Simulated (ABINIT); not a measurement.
# CaF2 (Fluorite): G0W0 in ABINIT against the wavefunction cutoff in GW

Aim: move the wavefunction cutoff in GW of a G0W0 run on CaF2 (Fluorite) over a wide range.

Program: ABINIT 10.8.3. Level of theory: PBE and many-body steps on it, plane waves. Results are calculated unless marked as measured.

Most raw output is cut from this account.

### Step 1. The structure

It takes space group Fm-3m (No. 225, cubic). The conventional cell has a = 5.462 Å, b = 5.462 Å, c = 5.462 Å, α = 90.00°, β = 90.00°, γ = 90.00°. Nearest to Ca lie 8 F at 2.37 Å. Nearest to F lie 4 Ca at 2.37 Å. Farther neighbours and most contacts between anions are not listed.

The cell and positions come from the Crystallography Open Database and are kept as given unless a step says otherwise.

### Step 2. Screening, 4×4×4 mesh, 78 bands, screening to 163.3 eV

This step: ABINIT 10.8.3; RPA screening on PBE, plane waves, norm-conserving pseudopotentials.

The RPA dielectric matrix is built and inverted for each q.

Contents of run.abi:

```
acell 3*1.0 Angstrom
rprim 
  0.000000000000 2.731000000000 2.731000000000
  2.731000000000 0.000000000000 2.731000000000
  2.731000000000 2.731000000000 -0.000000000000
ntypat 2
znucl 20 9
natom 3
typat 1 2 2
xred 
  0.000000000000 0.000000000000 0.000000000000
  0.250000000000 0.250000000000 0.250000000000
  0.750000000000 0.750000000000 0.750000000000
pp_dirpath "pseudos"
pseudos "Ca.upf, F.upf"
ecut 36
ngkpt 4 4 4
nshiftk 1
shiftk 0 0 0
kptopt 1
chksymbreak 0
istwfk *1
occopt 1
irdwfk 1
optdriver 3
nband 78
ecuteps 6
inclvkb 2
awtr 1
symchi 1
ecutwfn 10.8
indata_prefix "in"
outdata_prefix "out"
tmpdata_prefix "tmp"
```

Started as:

```console
$ OMP_NUM_THREADS=1 mpirun -n 8 abinit run.abi > log
```

Wall time 4.1 s (8 MPI ranks of Arm Neoverse V2, shared host); peak memory 0.64 GiB; 32 s of CPU time.

Numbers from this step:

```
ε∞ with local fields, on this mesh, along the program's q direction : 2.296
the same without local fields                                       : 2.487
plasma frequency                                                    : 28.32 eV
plane waves in the screening matrix                                 : 181
```

Local fields lower ε∞ by 8 %. On a Γ-centred mesh this coarse the value itself is usually too large, while a short band sum pulls it down.

### Step 3. 10.8 Ha

This step: G0W0 on PBE, plane waves, norm-conserving pseudopotentials.

Edit run.abi of step 2 so:

```diff
@@ -24,8 +24,17 @@
 irdwfk 1
-optdriver 3
+optdriver 4
 nband 78
+gwcalctyp 0
+ecutsigx 10.8
+symsigma 1
+nkptgw 2
+kptgw 
+  0.5000000000 0.5000000000 0.0000000000
+  0.0000000000 0.0000000000 0.0000000000
+bdgw 
+  10 14
+  10 15
 ecuteps 6
-inclvkb 2
-awtr 1
-symchi 1
+irdscr 1
+ppmodel 1
 ecutwfn 10.8
```

The job ended after 3.1 s (8 MPI ranks; peak memory 0.69 GiB; 24 s of CPU time).

Numbers from this step:

```
G0W0 gap on the points computed              : 9.817 eV
starting gap on the mesh                     : 7.332 eV
k of the valence top                         : 0.5, 0.5, 0
k of the conduction bottom                   : 0, 0, 0
Z at the valence top                         : 0.833
Z at the conduction bottom                   : 0.892
least direct G0W0 gap on the computed points : 10.10 eV
```

### Step 4. Screening, 4×4×4 mesh, 78 bands, screening to 163.3 eV

This step: RPA screening on PBE, plane waves, norm-conserving pseudopotentials.

Edit run.abi of step 3 so:

```diff
@@ -24,18 +24,9 @@
 irdwfk 1
-optdriver 4
+optdriver 3
 nband 78
-gwcalctyp 0
-ecutsigx 10.8
-symsigma 1
-nkptgw 2
-kptgw 
-  0.5000000000 0.5000000000 0.0000000000
-  0.0000000000 0.0000000000 0.0000000000
-bdgw 
-  10 14
-  10 15
 ecuteps 6
-irdscr 1
-ppmodel 1
-ecutwfn 10.8
+inclvkb 2
+awtr 1
+symchi 1
+ecutwfn 18
 indata_prefix "in"
```

Elapsed: 6.5 s, on 8 MPI ranks; peak memory 0.82 GiB; 51 s of CPU time.

Numbers from this step:

```yaml
eps_infinity_with_local_fields_on_this_mesh_along_the_program_s_q_direction: 2.202
the_same_without_local_fields: 2.382
plasma_frequency: 28.48 eV
plane_waves_in_the_screening_matrix: 181
```

### Step 5. 18 Ha

The self-energy is evaluated for the states that the input lists, and the levels follow from it, in one-shot runs by the linearised quasiparticle equation.

This step: G0W0 on PBE, plane waves, norm-conserving pseudopotentials.

Edit run.abi of step 4 so:

```diff
@@ -24,8 +24,17 @@
 irdwfk 1
-optdriver 3
+optdriver 4
 nband 78
+gwcalctyp 0
+ecutsigx 18
+symsigma 1
+nkptgw 2
+kptgw 
+  0.5000000000 0.5000000000 0.0000000000
+  0.0000000000 0.0000000000 0.0000000000
+bdgw 
+  10 14
+  10 15
 ecuteps 6
-inclvkb 2
-awtr 1
-symchi 1
+irdscr 1
+ppmodel 1
 ecutwfn 18
```

Wall time 3.3 s (8 MPI ranks); peak memory 0.81 GiB; 26 s of CPU time.

Numbers from this step:

- G0W0 gap on the points computed: 10.08 eV
- starting gap on the mesh: 7.332 eV
- k of the valence top: 0.5, 0.5, 0
- k of the conduction bottom: 0, 0, 0
- Z at the valence top: 0.819
- Z at the conduction bottom: 0.891
- least direct G0W0 gap on the computed points: 10.42 eV

The gap on the mesh goes from 7.33 eV to 10.08 eV, a correction of +2.75 eV.

### Step 6. Screening, 4×4×4 mesh, 78 bands, screening to 163.3 eV

This step: RPA screening on PBE, plane waves, norm-conserving pseudopotentials.

Edit run.abi of step 5 so:

```diff
@@ -24,18 +24,9 @@
 irdwfk 1
-optdriver 4
+optdriver 3
 nband 78
-gwcalctyp 0
-ecutsigx 18
-symsigma 1
-nkptgw 2
-kptgw 
-  0.5000000000 0.5000000000 0.0000000000
-  0.0000000000 0.0000000000 0.0000000000
-bdgw 
-  10 14
-  10 15
 ecuteps 6
-irdscr 1
-ppmodel 1
-ecutwfn 18
+inclvkb 2
+awtr 1
+symchi 1
+ecutwfn 27
 indata_prefix "in"
```

Elapsed: 6.2 s, on 8 MPI ranks; peak memory 0.93 GiB.

Numbers from this step:

```
ε∞ with local fields, on this mesh, along the program's q direction : 2.179
the same without local fields                                       : 2.357
plasma frequency                                                    : 28.50 eV
plane waves in the screening matrix                                 : 181
```

### Step 7. 27 Ha

This step: G0W0 on PBE, plane waves, norm-conserving pseudopotentials.

Edit run.abi of step 6 so:

```diff
@@ -24,8 +24,17 @@
 irdwfk 1
-optdriver 3
+optdriver 4
 nband 78
+gwcalctyp 0
+ecutsigx 27
+symsigma 1
+nkptgw 2
+kptgw 
+  0.5000000000 0.5000000000 0.0000000000
+  0.0000000000 0.0000000000 0.0000000000
+bdgw 
+  10 14
+  10 15
 ecuteps 6
-inclvkb 2
-awtr 1
-symchi 1
+irdscr 1
+ppmodel 1
 ecutwfn 27
```

The job ended after 3.4 s (8 MPI ranks; peak memory 0.93 GiB; 27 s of CPU time).

Numbers from this step:

```yaml
g0w0_gap_on_the_points_computed: 10.20 eV
starting_gap_on_the_mesh: 7.332 eV
k_of_the_valence_top: 0.5, 0.5, 0
k_of_the_conduction_bottom: 0, 0, 0
least_direct_g0w0_gap_on_the_computed_points: 10.53 eV
```

Against the run before, the gap moves by +0.117 eV.

### Step 8. Screening, 4×4×4 mesh, 78 bands, screening to 163.3 eV

This step: RPA screening on PBE, plane waves, norm-conserving pseudopotentials.

Edit run.abi of step 7 so:

```diff
@@ -24,18 +24,8 @@
 irdwfk 1
-optdriver 4
+optdriver 3
 nband 78
-gwcalctyp 0
-ecutsigx 27
-symsigma 1
-nkptgw 2
-kptgw 
-  0.5000000000 0.5000000000 0.0000000000
-  0.0000000000 0.0000000000 0.0000000000
-bdgw 
-  10 14
-  10 15
 ecuteps 6
-irdscr 1
-ppmodel 1
-ecutwfn 27
+inclvkb 2
+awtr 1
+symchi 1
 indata_prefix "in"
```

Run time: 8.1 s. Hardware: 8 MPI ranks; peak memory 1.1 GiB; 64 s of CPU time.

Numbers from this step:

```yaml
eps_infinity_with_local_fields_on_this_mesh_along_the_program_s_q_direction: 2.177
the_same_without_local_fields: 2.355
plasma_frequency: 28.50 eV
plane_waves_in_the_screening_matrix: 181
```

### Step 9. 36 Ha

This step: G0W0 on PBE, plane waves, norm-conserving pseudopotentials.

Edit run.abi of step 8 so:

```diff
@@ -24,8 +24,17 @@
 irdwfk 1
-optdriver 3
+optdriver 4
 nband 78
+gwcalctyp 0
+ecutsigx 36
+symsigma 1
+nkptgw 2
+kptgw 
+  0.5000000000 0.5000000000 0.0000000000
+  0.0000000000 0.0000000000 0.0000000000
+bdgw 
+  10 14
+  10 15
 ecuteps 6
-inclvkb 2
-awtr 1
-symchi 1
+irdscr 1
+ppmodel 1
 indata_prefix "in"
```

The job ended after 3.7 s (8 MPI ranks; peak memory 1.1 GiB).

This step gave:

```yaml
g0w0_gap_on_the_points_computed: 10.23 eV
starting_gap_on_the_mesh: 7.332 eV
k_of_the_valence_top: 0.5, 0.5, 0
k_of_the_conduction_bottom: 0, 0, 0
least_direct_g0w0_gap_on_the_computed_points: 10.55 eV
```

Against the run before, the gap moves by +0.030 eV.

### Step 10. Side by side

Times are wall times on 8 MPI ranks of Arm Neoverse V2, shared host, good to a factor of about two. A run's time includes the screening step that it read.

```
    run   mesh  bands  screening cutoff (eV)  DFT gap (eV)  gap on the mesh (eV)  direct (eV)  ε∞ used   time
10.8 Ha  4×4×4     78                  163.3         7.332                 9.817       10.095     2.30  7.2 s
  18 Ha  4×4×4     78                  163.3         7.332                10.083       10.415     2.20  9.8 s
  27 Ha  4×4×4     78                  163.3         7.332                10.200       10.527     2.18  9.6 s
  36 Ha  4×4×4     78                  163.3         7.332                10.230       10.555     2.18   12 s
```

### Step 11. What came out

```
10.8 Ha      : 9.817 eV
18 Ha        : 10.083 eV
27 Ha        : 10.200 eV
36 Ha        : 10.230 eV
known limits : not at the basis limit; coarse k mesh
```

The setting moved: wavefunction cutoff in GW. From 10.8 Ha to 36 Ha the gap moves by +0.41 eV. The last step still moves it by +0.030 eV. Bands and screening cutoff are coupled, so a series along one setting does not show full convergence. The exchange cutoff follows the wavefunction cutoff here. Bands and cutoff are finite, so the gap is not at the basis limit. The miss can reach some tenths of an eV and take either sign; the mesh is an error of its own. In the G0W0 runs levels were corrected at 2 k points alone, so a gap called «on the mesh» is the least over those, and an edge elsewhere would be missed. The 4×4×4 mesh is coarse for this cell, which bears on the long-range parts of exchange and screening.

[Paths, hosts, dates, memory and timing lines, banners, echoed tables and standing remarks are left out of the program output.]

[Logs are printed without paths, hosts, clocks, repeated set-up lines and the standing remarks that a program may print on its own settings, such as how far it seeks lower states.]

[Runs of the session that timed out or met a known fault of the program may be left out.]

[Hosts, paths, dates, database ids (printed as entryN), source tags and the programs' standing remarks are cut or masked in the printed files.]

[G0W0 gaps are taken among the corrected bands and points alone; a level outside them can change the order at an edge.]

[Where the unnamed code stands beside ABINIT at settings called matched, ABINIT's density can come from a denser mesh and the files from another edition; pairs whose starting gaps differed by over 0.03 eV were left out, so agreement reads better than it is.]
